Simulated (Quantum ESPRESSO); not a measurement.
# Angle-resolved view of the (100) face of rock-salt TaN (8-atom slab), part 3 of 5

Wanted: the bands by layer, the work function or ionisation potential, and valence spectra of the (100) face of rock-salt TaN (8-atom slab). Spin–orbit coupling is left out of the bands unless a step names it.

Quantum ESPRESSO 7.5; DFT, PBEsol, plane waves, ultrasoft GBRV pseudopotentials, scalar-relativistic.

So far, work function, upper face (eV): step 4 (planar potential and vacuum level) 3.48.

## Step 5: Projected DOS and spectra

projwfc.x splits the states by atom and shell, which the spectra need, since each shell has its own cross section.

projwfc.in

```
&projwfc
  prefix = 'pes'
  outdir = './tmp'
  filpdos = 'pes'
  ngauss = 0
  degauss = 0.00882
  DeltaE = 0.05
  Emin = -22.11
  Emax = 19.89
/
```

Run with:

```
> OMP_NUM_THREADS=1 mpirun -n 4 projwfc.x -in projwfc.in > projwfc.out
```

Output:

```text
[banner, memory and clock lines left out]
Program PROJWFC v.7.5 starts

          URL

     ./tmp/pes.save/

     IMPORTANT: XC functional enforced from input :
     Exchange-correlation= PBESOL
                           (   1   4  10   8   0   0   0)
     Any further DFT definition will be discarded
     Please, verify this is what you really want

     negative rho (up, down):  1.950E-01 1.950E-01

     Gaussian broadening (read from input): ngauss,degauss=   0    0.008820

     Calling projwave ....
     one sub-group per band group will be used

     linear algebra parallelized on   4 procs

  Problem Sizes
  natomwfc =           68
  nx       =           34
  nbnd     =           45
  nkstot   =           56
  npwx     =         1371
  nkb      =          132

     Atomic states used for projection
     (read from pseudopotential files):

     state #   1: atom   1 (N  ), wfc  1 (l=0 m= 1)
     state #   2: atom   1 (N  ), wfc  2 (l=1 m= 1)
     state #   3: atom   1 (N  ), wfc  2 (l=1 m= 2)
     state #   4: atom   1 (N  ), wfc  2 (l=1 m= 3)
     state #   5: atom   2 (Ta ), wfc  1 (l=0 m= 1)
     state #   6: atom   2 (Ta ), wfc  2 (l=1 m= 1)
     state #   7: atom   2 (Ta ), wfc  2 (l=1 m= 2)
     state #   8: atom   2 (Ta ), wfc  2 (l=1 m= 3)
     state #   9: atom   2 (Ta ), wfc  3 (l=2 m= 1)
     state #  10: atom   2 (Ta ), wfc  3 (l=2 m= 2)
     state #  11: atom   2 (Ta ), wfc  3 (l=2 m= 3)
     state #  12: atom   2 (Ta ), wfc  3 (l=2 m= 4)
     state #  13: atom   2 (Ta ), wfc  3 (l=2 m= 5)
     state #  14: atom   2 (Ta ), wfc  4 (l=0 m= 1)
     state #  15: atom   2 (Ta ), wfc  5 (l=1 m= 1)
     state #  16: atom   2 (Ta ), wfc  5 (l=1 m= 2)
     state #  17: atom   2 (Ta ), wfc  5 (l=1 m= 3)
     state #  18: atom   3 (N  ), wfc  1 (l=0 m= 1)
     state #  19: atom   3 (N  ), wfc  2 (l=1 m= 1)
     state #  20: atom   3 (N  ), wfc  2 (l=1 m= 2)
     state #  21: atom   3 (N  ), wfc  2 (l=1 m= 3)
     state #  22: atom   4 (Ta ), wfc  1 (l=0 m= 1)
     state #  23: atom   4 (Ta ), wfc  2 (l=1 m= 1)
     state #  24: atom   4 (Ta ), wfc  2 (l=1 m= 2)
[...]
state #  35: atom   5 (N  ), wfc  1 (l=0 m= 1)
     state #  36: atom   5 (N  ), wfc  2 (l=1 m= 1)
     state #  37: atom   5 (N  ), wfc  2 (l=1 m= 2)
     state #  38: atom   5 (N  ), wfc  2 (l=1 m= 3)
[...]
state #  52: atom   7 (N  ), wfc  1 (l=0 m= 1)
     state #  53: atom   7 (N  ), wfc  2 (l=1 m= 1)
     state #  54: atom   7 (N  ), wfc  2 (l=1 m= 2)
     state #  55: atom   7 (N  ), wfc  2 (l=1 m= 3)
[...]
state #  61: atom   8 (Ta ), wfc  3 (l=2 m= 2)
     state #  62: atom   8 (Ta ), wfc  3 (l=2 m= 3)
     state #  63: atom   8 (Ta ), wfc  3 (l=2 m= 4)
     state #  64: atom   8 (Ta ), wfc  3 (l=2 m= 5)
     state #  65: atom   8 (Ta ), wfc  4 (l=0 m= 1)
     state #  66: atom   8 (Ta ), wfc  5 (l=1 m= 1)
     state #  67: atom   8 (Ta ), wfc  5 (l=1 m= 2)
     state #  68: atom   8 (Ta ), wfc  5 (l=1 m= 3)

 k =   0.0000000000  0.0000000000  0.0000000000
==== e(   1) =   -61.32341 eV ====
     psi = 0.328*[#   5]+0.328*[#  56]+0.142*[#  22]+0.142*[#  39]+0.014*[#  31]
          +0.014*[#  48]+0.007*[#  14]+0.007*[#  65]+0.006*[#  15]+0.006*[#  66]
          +0.002*[#  32]+0.002*[#  49]
    |psi|^2 = 1.000
==== e(   2) =   -61.31473 eV ====
     psi = 0.387*[#   5]+0.387*[#  56]+0.061*[#  32]+0.061*[#  49]+0.049*[#  22]
          +0.049*[#  39]+0.002*[#  19]+0.002*[#  36]+0.001*[#   9]+0.001*[#  60]

    |psi|^2 = 1.000
==== e(   3) =   -61.25808 eV ====
     psi = 0.300*[#  22]+0.300*[#  39]+0.136*[#   5]+0.136*[#  56]+0.037*[#  32]
          +0.037*[#  49]+0.016*[#  15]+0.016*[#  66]+0.007*[#  14]+0.007*[#  65]
          +0.002*[#   9]+0.002*[#  60]+0.001*[#  19]+0.001*[#  36]
    |psi|^2 = 1.000
==== e(   4) =   -61.22332 eV ====
     psi = 0.402*[#  22]+0.402*[#  39]+0.064*[#   5]+0.064*[#  56]+0.012*[#  15]
          +0.012*[#  66]+0.009*[#  31]+0.009*[#  48]+0.005*[#  32]+0.005*[#  49]
          +0.004*[#  26]+0.004*[#  43]+0.002*[#  14]+0.002*[#  65]+0.001*[#   9]
          +0.001*[#  60]
    |psi|^2 = 1.000
==== e(   5) =   -28.25331 eV ====
     psi = 0.278*[#  23]+0.278*[#  40]+0.196*[#   6]+0.196*[#  57]+0.015*[#  19]
          +0.015*[#  36]+0.004*[#  32]+0.004*[#  49]+0.003*[#   2]+0.003*[#  53]
          +0.001*[#  15]+0.001*[#  66]
    |psi|^2 = 1.000
==== e(   6) =   -28.12154 eV ====
     psi = 0.372*[#   6]+0.372*[#  57]+0.106*[#  23]+0.106*[#  40]+0.005*[#  15]
          +0.005*[#  66]+0.005*[#  31]+0.005*[#  48]+0.003*[#  19]+0.003*[#  32]
          +0.003*[#  36]+0.003*[#  49]+0.003*[#   2]+0.003*[#  53]+0.002*[#  18]
          +0.002*[#  35]
    |psi|^2 = 1.000
==== e(   7) =   -27.84523 eV ====
     psi = 0.197*[#  24]+0.197*[#  25]+0.197*[#  41]+0.197*[#  42]+0.045*[#   7]
          +0.045*[#   8]+0.045*[#  58]+0.045*[#  59]+0.005*[#  20]+0.005*[#  21]
          +0.005*[#  37]+0.005*[#  38]+0.001*[#  33]+0.001*[#  34]+0.001*[#  50]
          +0.001*[#  51]
    |psi|^2 = 1.000
==== e(   8) =   -27.84523 eV ====
     psi = 0.197*[#  24]+0.197*[#  25]+0.197*[#  41]+0.197*[#  42]+0.045*[#   7]
          +0.045*[#   8]+0.045*[#  58]+0.045*[#  59]+0.005*[#  20]+0.005*[#  21]
          +0.005*[#  37]+0.005*[#  38]+0.001*[#  33]+0.001*[#  34]+0.001*[#  50]
          +0.001*[#  51]
    |psi|^2 = 1.000
==== e(   9) =   -27.80725 eV ====
     psi = 0.287*[#   6]+0.287*[#  57]+0.196*[#  23]+0.196*[#  40]+0.008*[#  31]
          +0.008*[#  48]+0.003*[#  32]+0.003*[#  49]+0.003*[#  18]+0.003*[#  35]
          +0.002*[#  14]+0.002*[#  65]
    |psi|^2 = 1.000
==== e(  10) =   -27.73514 eV ====
     psi = 0.127*[#  24]+0.127*[#  25]+0.127*[#  41]+0.127*[#  42]+0.114*[#   7]
          +0.114*[#   8]+0.114*[#  58]+0.114*[#  59]+0.003*[#  33]+0.003*[#  34]
          +0.003*[#  50]+0.003*[#  51]+0.002*[#  20]+0.002*[#  21]+0.002*[#  37]
          +0.002*[#  38]+0.002*[#   3]+0.002*[#   4]+0.002*[#  54]+0.002*[#  55]

    |psi|^2 = 1.000
==== e(  11) =   -27.73514 eV ====
     psi = 0.127*[#  24]+0.127*[#  25]+0.127*[#  41]+0.127*[#  42]+0.114*[#   7]
[...]
|psi|^2 = 1.000
==== e(  12) =   -27.56967 eV ====
     psi = 0.195*[#   7]+0.195*[#   8]+0.195*[#  58]+0.195*[#  59]+0.044*[#  24]
[...]
|psi|^2 = 1.000
==== e(  13) =   -27.56967 eV ====
     psi = 0.195*[#   7]+0.195*[#   8]+0.195*[#  58]+0.195*[#  59]+0.044*[#  24]
[...]
|psi|^2 = 1.000
==== e(  14) =   -27.52441 eV ====
     psi = 0.375*[#  23]+0.375*[#  40]+0.109*[#   6]+0.109*[#  57]+0.008*[#  14]
[...]
+0.001*[#  15]+0.001*[#  66]+0.001*[#  31]+0.001*[#  48]
    |psi|^2 = 1.000
[...]
psi = 0.281*[#  12]+0.281*[#  63]+0.216*[#  29]+0.216*[#  46]
[...]
+0.002*[#  10]+0.002*[#  11]+0.002*[#  61]+0.002*[#  62]
[...]
+0.002*[#  10]+0.002*[#  11]+0.002*[#  61]+0.002*[#  62]
[...]
psi = 0.397*[#  12]+0.397*[#  63]+0.100*[#  29]+0.100*[#  46]
[...]
psi = 0.280*[#  29]+0.280*[#  46]+0.217*[#  12]+0.217*[#  63]
[...]
+0.007*[#  54]+0.007*[#  55]
[...]
+0.007*[#  54]+0.007*[#  55]
[...]
psi = 0.406*[#  30]+0.406*[#  47]+0.091*[#  13]+0.091*[#  64]
[...]
+0.039*[#  37]+0.039*[#  38]
[...]
+0.039*[#  37]+0.039*[#  38]
[...]
psi = 0.256*[#  13]+0.256*[#  64]+0.241*[#  30]+0.241*[#  47]
[...]
+0.002*[#  26]+0.002*[#  43]
[...]
+0.002*[#  56]+0.001*[#  22]+0.001*[#  39]
[...]
k =   0.0000000000  0.0833333333  0.0000000000
[...]
+0.001*[#  51]
[...]
+0.001*[#  60]
[...]
+0.001*[#   7]+0.001*[#   8]+0.001*[#  58]+0.001*[#  59]
[...]
+0.001*[#   3]+0.001*[#   4]+0.001*[#  54]+0.001*[#  55]
[...]
+0.002*[#  51]
[...]
+0.001*[#  16]+0.001*[#  17]+0.001*[#  67]+0.001*[#  68]
[...]
+0.001*[#  67]+0.001*[#  68]+0.001*[#   1]+0.001*[#  52]
[...]
+0.001*[#   4]+0.001*[#  54]+0.001*[#  55]
[...]
+0.001*[#  15]+0.001*[#  66]+0.001*[#  19]+0.001*[#  36]
[...]
+0.002*[#  23]+0.002*[#  40]
[...]
+0.001*[#  67]+0.001*[#  68]
[...]
+0.002*[#  40]
[...]
+0.001*[#  37]+0.001*[#  38]
[...]
+0.001*[#  65]+0.001*[#  18]+0.001*[#  35]
[...]
+0.001*[#  55]
[...]
+0.001*[#  68]
[...]
+0.001*[#  68]
[...]
+0.001*[#  19]+0.001*[#  36]
[...]
+0.001*[#  62]
[...]
+0.002*[#  58]+0.002*[#  59]
[...]
+0.001*[#  59]
[...]
+0.001*[#  60]+0.001*[#  66]
[...]
+0.002*[#  35]+0.002*[#  32]+0.002*[#  49]
[...]
k =   0.0000000000  0.1666666667  0.0000000000
[...]
+0.002*[#  49]+0.001*[#  31]+0.001*[#  48]
[...]
+0.002*[#  36]+0.001*[#  14]+0.001*[#  65]
[...]
+0.001*[#  65]
[...]
+0.002*[#  19]+0.002*[#  36]+0.002*[#  52]
[...]
+0.002*[#   8]+0.002*[#  58]+0.002*[#  59]
[...]
+0.001*[#   4]+0.001*[#  54]+0.001*[#  55]
[...]
+0.001*[#  66]+0.001*[#  67]+0.001*[#  68]
[...]
+0.001*[#  63]+0.001*[#  22]+0.001*[#  39]
[...]
k =   0.0000000000  0.2500000000  0.0000000000
[...]
+0.001*[#  65]+0.001*[#  26]+0.001*[#  43]
[...]
+0.001*[#  21]+0.001*[#  37]+0.001*[#  38]
[...]
+0.002*[#  68]+0.001*[#   6]+0.001*[#  57]
[...]
+0.001*[#   4]+0.001*[#  54]+0.001*[#  55]
[...]
+0.001*[#  34]+0.001*[#  50]+0.001*[#  51]
[...]
+0.001*[#  35]+0.001*[#   6]
[...]
+0.007*[#  54]+0.007*[#  55]
[...]
k =   0.0000000000  0.3333333333  0.0000000000
[...]
+0.001*[#  32]+0.001*[#  49]
[...]
+0.002*[#  29]+0.002*[#  46]+0.001*[#  14]+0.001*[#  65]
[...]
+0.001*[#  58]+0.001*[#  59]+0.001*[#  65]
[...]
+0.001*[#  16]+0.001*[#  17]+0.001*[#  67]+0.001*[#  68]
[...]
+0.001*[#  21]+0.001*[#  37]+0.001*[#  38]
[...]
+0.001*[#  16]+0.001*[#  17]+0.001*[#  67]+0.001*[#  68]
[...]
+0.001*[#  61]+0.001*[#  62]
    |psi|^2 
[... cut ...]

[...]
+0.001*[#  29]+0.001*[#  46]
[...]
+0.001*[#   4]+0.001*[#  54]+0.001*[#  55]
[...]
+0.001*[#  31]+0.001*[#  48]+0.001*[#  66]
[...]
+0.001*[#   3]+0.001*[#   4]+0.001*[#  54]+0.001*[#  55]
[...]
k =   0.3333333333  0.5000000000  0.0000000000
[...]
+0.002*[#  50]+0.002*[#  51]+0.001*[#  30]+0.001*[#  47]
[...]
+0.002*[#  50]+0.002*[#  51]+0.001*[#  30]+0.001*[#  47]
[...]
+0.001*[#  13]+0.001*[#  64]
[...]
+0.001*[#  13]+0.001*[#  64]
[...]
+0.002*[#  47]+0.001*[#  18]+0.001*[#  35]
[...]
+0.002*[#  47]+0.001*[#  18]+0.001*[#  35]
[...]
+0.001*[#  50]+0.001*[#  51]+0.001*[#  66]
[...]
+0.001*[#  50]+0.001*[#  51]+0.001*[#  66]
[...]
+0.001*[#  36]
[...]
+0.001*[#  36]
[...]
+0.001*[#  13]+0.001*[#  64]+0.001*[#   5]+0.001*[#  56]
[...]
+0.001*[#  13]+0.001*[#  64]+0.001*[#   5]+0.001*[#  56]
[...]
+0.001*[#  47]
[...]
+0.001*[#  47]
    |psi|^2 = 0.999
==== e(  21) =    -0.04822 eV ====
     psi = 0.088*[#  19]+0.088*[#  36]+0.086*[#  20]+0.086*[#  21]+0.086*[#  37]
[...]
+0.001*[#  43]
    |psi|^2 = 0.999
==== e(  22) =    -0.04822 eV ====
     psi = 0.088*[#  19]+0.088*[#  36]+0.086*[#  20]+0.086*[#  21]+0.086*[#  37]
[...]
+0.001*[#  43]
    |psi|^2 = 0.999
==== e(  23) =     0.87350 eV ====
     psi = 0.098*[#  20]+0.098*[#  21]+0.098*[#  37]+0.098*[#  38]+0.092*[#  19]
[...]
|psi|^2 = 0.999
==== e(  24) =     0.87351 eV ====
     psi = 0.098*[#  20]+0.098*[#  21]+0.098*[#  37]+0.098*[#  38]+0.092*[#  19]
[...]
|psi|^2 = 0.999
==== e(  25) =     1.26388 eV ====
     psi = 0.104*[#  20]+0.104*[#  21]+0.104*[#  37]+0.104*[#  38]+0.085*[#  19]
[...]
+0.001*[#  40]
    |psi|^2 = 0.999
==== e(  26) =     1.26388 eV ====
     psi = 0.104*[#  20]+0.104*[#  21]+0.104*[#  37]+0.104*[#  38]+0.085*[#  19]
[...]
+0.001*[#  40]
    |psi|^2 = 0.999
==== e(  27) =     2.05970 eV ====
     psi = 0.137*[#   3]+0.137*[#   4]+0.137*[#  54]+0.137*[#  55]+0.036*[#   9]
[...]
+0.020*[#  16]+0.020*[#  17]+0.020*[#  67]+0.020*[#  68]+0.013*[#  14]
          +0.013*[#  65]+0.012*[#   2]+0.012*[#  53]+0.010*[#  26]+0.010*[#  43]
          +0.010*[#  27]+0.010*[#  28]+0.010*[#  44]+0.010*[#  45]+0.008*[#  10]
          +0.008*[#  11]+0.008*[#  61]+0.008*[#  62]+0.005*[#   7]+0.005*[#   8]
          +0.005*[#  58]+0.005*[#  59]+0.002*[#  31]+0.002*[#  48]+0.002*[#   1]
          +0.002*[#  20]+0.002*[#  21]+0.002*[#  37]+0.002*[#  38]+0.002*[#  52]
          +0.001*[#  15]+0.001*[#  66]
    |psi|^2 = 0.997
==== e(  28) =     2.05970 eV ====
     psi = 0.137*[#   3]+0.137*[#   4]+0.137*[#  54]+0.137*[#  55]+0.036*[#   9]
          +0.036*[#  60]+0.029*[#  19]+0.029*[#  36]+0.028*[#  12]+0.028*[#  63]
          +0.020*[#  16]+0.020*[#  17]+0.020*[#  67]+0.020*[#  68]+0.013*[#  14]
          +0.013*[#  65]+0.012*[#   2]+0.012*[#  53]+0.
```

Run time: 2.9 s. Hardware: 4 MPI ranks of Arm Neoverse V1, shared host.

This step gave:

| Item | Value |
| --- | --- |
| zero of energy | Fermi level |
| share of occupied states in no projected shell | 0.0038 of the occupied states in the window |
| DOS at the Fermi level | 3.479 states/eV/cell |

The DOS has structure finer than the step of the table below, so its rows give means over 1 eV, whole bins alone (the curve runs from -20.3 to 1.07 eV). Peaks (eV: height): total -15.4: 4.65, -6.7: 7.8, -5.3: 9.74, -0.1: 4.46; N 2p -6.7: 4.67, -5.3: 5.53, -3.2: 1.00, -0.8: 0.773; Ta 5d -5.3: 3.24, -0.8: 2.54, -0.1: 3.41, 0.6: 3.10; Ta 6p -17.1: 0.829, -16.7: 0.602, -15.4: 0.790, -5.3: 0.783; Ta 6s -17.1: 0.260, -9.2: 0.234, -8.4: 0.317, -7.9: 0.333.

Table of DOS by E, zero at the Fermi level; means over each step; values in states/eV/cell:

| E (eV) | total | N 2p | Ta 5d | Ta 6p | Ta 6s | N 2s |
| --- | --- | --- | --- | --- | --- | --- |
| -19 | 0.0308 | 4.4e-5 | 6.7e-4 | 0.00480 | 0.0113 | 0.0139 |
| -18 | 0.750 | 0.00210 | 0.0750 | 0.166 | 0.138 | 0.369 |
| -17 | 3.04 | 0.00576 | 0.559 | 0.546 | 0.156 | 1.77 |
| -16 | 2.41 | 0.0148 | 0.416 | 0.370 | 0.145 | 1.46 |
| -15 | 1.77 | 0.0114 | 0.205 | 0.348 | 0.0420 | 1.16 |
| -14 | 3.9e-5 | 0 | 0 | 1.0e-5 | 0 | 2.7e-5 |
| -13 | 0 | 0 | 0 | 0 | 0 | 0 |
| -12 | 0 | 0 | 0 | 0 | 0 | 0 |
| -11 | 0 | 0 | 0 | 0 | 0 | 0 |
| -10 | 0.542 | 0.256 | 0.187 | 0.0178 | 0.0723 | 0.00902 |
| -9 | 1.96 | 0.990 | 0.597 | 0.117 | 0.212 | 0.0414 |
| -8 | 3.32 | 1.78 | 0.978 | 0.239 | 0.256 | 0.0558 |
| -7 | 6.61 | 3.89 | 2.07 | 0.437 | 0.138 | 0.0572 |
| -6 | 4.91 | 2.87 | 1.64 | 0.280 | 0.0522 | 0.0557 |
| -5 | 6.09 | 3.48 | 2.08 | 0.422 | 0.0433 | 0.0444 |
| -4 | 1.06 | 0.599 | 0.410 | 0.0290 | 0.00634 | 0.00924 |
| -3 | 1.23 | 0.463 | 0.728 | 0.0185 | 0.00795 | 0.00666 |
| -2 | 1.73 | 0.400 | 1.25 | 0.0294 | 0.0178 | 0.0106 |
| -1 | 2.82 | 0.556 | 2.09 | 0.0747 | 0.0339 | 0.0251 |
| 0 | 3.25 | 0.398 | 2.48 | 0.209 | 0.0766 | 0.0443 |

Sums over each group's atoms; a table of it gives point samples, which can step over narrow peaks. DOS of the group against E, zero at the Fermi level; 7 of 20 lines; values in states/eV:

| E (eV) | layer 2: Ta 5d | layer 3: Ta 5d | layer 1: N 2p | other layers: N 2p | layer 2: N 2p | layer 3: N 2p | layer 1: Ta 5d |
| --- | --- | --- | --- | --- | --- | --- | --- |
| -19 | 7.9e-7 | 7.9e-7 | 0 | 0 | 0 | 0 | 0 |
| -18 | 0.00879 | 0.00879 | 2.0e-4 | 2.0e-4 | 7.5e-4 | 7.5e-4 | 0.00441 |
| -17 | 0.268 | 0.268 | 5.9e-4 | 5.9e-4 | 0.00279 | 0.00279 | 0.0621 |
| -16 | 0.0252 | 0.0252 | 0.00574 | 0.00574 | 4.4e-4 | 4.4e-4 | 0.130 |
| -15 | 0.0170 | 0.0170 | 0.00484 | 0.00484 | 3.9e-4 | 3.9e-4 | 0.0476 |
| -14 | 0 | 0 | 0 | 0 | 0 | 0 | 0 |
| -13 | 0 | 0 | 0 | 0 | 0 | 0 | 0 |
| -12 | 0 | 0 | 0 | 0 | 0 | 0 | 0 |
| -11 | 0 | 0 | 0 | 0 | 0 | 0 | 0 |
| -10 | 0.0873 | 0.0873 | 0.00835 | 0.00835 | 0.145 | 0.145 | 0.0273 |
| -9 | 0.187 | 0.187 | 0.0218 | 0.0218 | 0.389 | 0.389 | 0.0611 |
| -8 | 0.289 | 0.289 | 0.200 | 0.200 | 0.656 | 0.656 | 0.152 |
| -7 | 0.692 | 0.692 | 0.377 | 0.377 | 1.74 | 1.74 | 0.427 |
| -6 | 0.203 | 0.203 | 0.924 | 0.924 | 0.373 | 0.373 | 0.557 |
| -5 | 0.405 | 0.405 | 1.82 | 1.82 | 0.259 | 0.259 | 0.735 |
| -4 | 0.0577 | 0.0577 | 0.151 | 0.151 | 0.0208 | 0.0208 | 0.0570 |
| -3 | 0.181 | 0.181 | 0.104 | 0.104 | 0.0343 | 0.0343 | 0.101 |
| -2 | 0.400 | 0.400 | 0.129 | 0.129 | 0.0770 | 0.0770 | 0.228 |
| -1 | 0.523 | 0.523 | 0.154 | 0.154 | 0.155 | 0.155 | 0.572 |
| 0 | 0.691 | 0.691 | 0.142 | 0.142 | 0.0918 | 0.0918 | 0.628 |

Simulated valence spectra by photon energy, shown to 13 eV, since a deeper line would dwarf them at some energies; the 100 % can be that line's tail at the edge; this run's widths, added to any smearing of the DOS itself: Gaussian 0.15 eV, Lorentzian 0.2 eV. Intensity against binding energy, zero at the Fermi level; values in % of the maximum within 13 eV:

| binding energy (eV) | 21.2 eV | 40.8 eV | 250 eV | 1486.7 eV | 5950 eV |
| --- | --- | --- | --- | --- | --- |
| -1.0 | 1.24 | 1.03 | 0.740 | 2.28 | 2.29 |
| -0.5 | 2.84 | 2.31 | 1.49 | 5.49 | 5.54 |
| 0.0 | 27.8 | 22.2 | 12.6 | 56.8 | 57.6 |
| 0.5 | 34.1 | 27.4 | 16.6 | 67.7 | 68.3 |
| 1.0 | 41.2 | 33.5 | 20.7 | 78.2 | 78.1 |
| 1.5 | 36.5 | 29.5 | 18.1 | 69.1 | 69.0 |
| 2.0 | 25.0 | 20.5 | 13.2 | 45.5 | 45.4 |
| 2.5 | 19.4 | 16.5 | 11.8 | 32.6 | 32.5 |
| 3.0 | 15.7 | 13.6 | 10.3 | 24.8 | 24.7 |
| 3.5 | 17.9 | 16.7 | 14.9 | 22.7 | 22.5 |
| 4.0 | 13.8 | 13.5 | 13.2 | 15.1 | 14.9 |
| 4.5 | 29.4 | 28.7 | 26.4 | 33.1 | 32.8 |
| 5.0 | 84.6 | 84.6 | 83.0 | 83.6 | 83.6 |
| 5.5 | 85.1 | 85.2 | 86.2 | 86.1 | 85.7 |
| 6.0 | 61.5 | 60.2 | 61.3 | 62.1 | 61.9 |
| 6.5 | 79.6 | 74.5 | 79.5 | 78.5 | 79.1 |
| 7.0 | 83.6 | 76.0 | 84.2 | 82.4 | 83.6 |
| 7.5 | 54.3 | 48.8 | 56.1 | 55.9 | 57.9 |
| 8.0 | 38.6 | 35.3 | 42.4 | 40.2 | 43.8 |
| 8.5 | 31.6 | 28.9 | 36.1 | 35.3 | 38.8 |
| 9.0 | 20.1 | 17.9 | 22.6 | 23.0 | 25.4 |
| 9.5 | 12.9 | 11.4 | 14.1 | 15.5 | 17.2 |
| 10.0 | 8.11 | 7.13 | 8.73 | 10.1 | 11.2 |
| 10.5 | 1.54 | 1.43 | 2.04 | 1.94 | 2.06 |
| 11.0 | 0.838 | 0.821 | 1.41 | 1.14 | 1.16 |
| 11.5 | - | 0.615 | 1.29 | 0.899 | 0.887 |
| 12.0 | - | 0.512 | 1.34 | 0.809 | 0.771 |
| 12.5 | - | 0.463 | 1.55 | 0.807 | 0.741 |

(Continued in part 4 of 5.)

[Logs are printed without paths, hosts, clocks, repeated set-up lines and the standing remarks that a program may print on its own settings, such as how far it seeks lower states.]

[Hosts, paths, dates, database ids (printed as entryN), source tags and the programs' standing remarks are cut or masked in the printed files.]

[Maps of the electrostatic potential energy from the unnamed code leave out the sawtooth potential of an applied field or a dipole correction, so their vacuum need not be flat; work functions include it.]
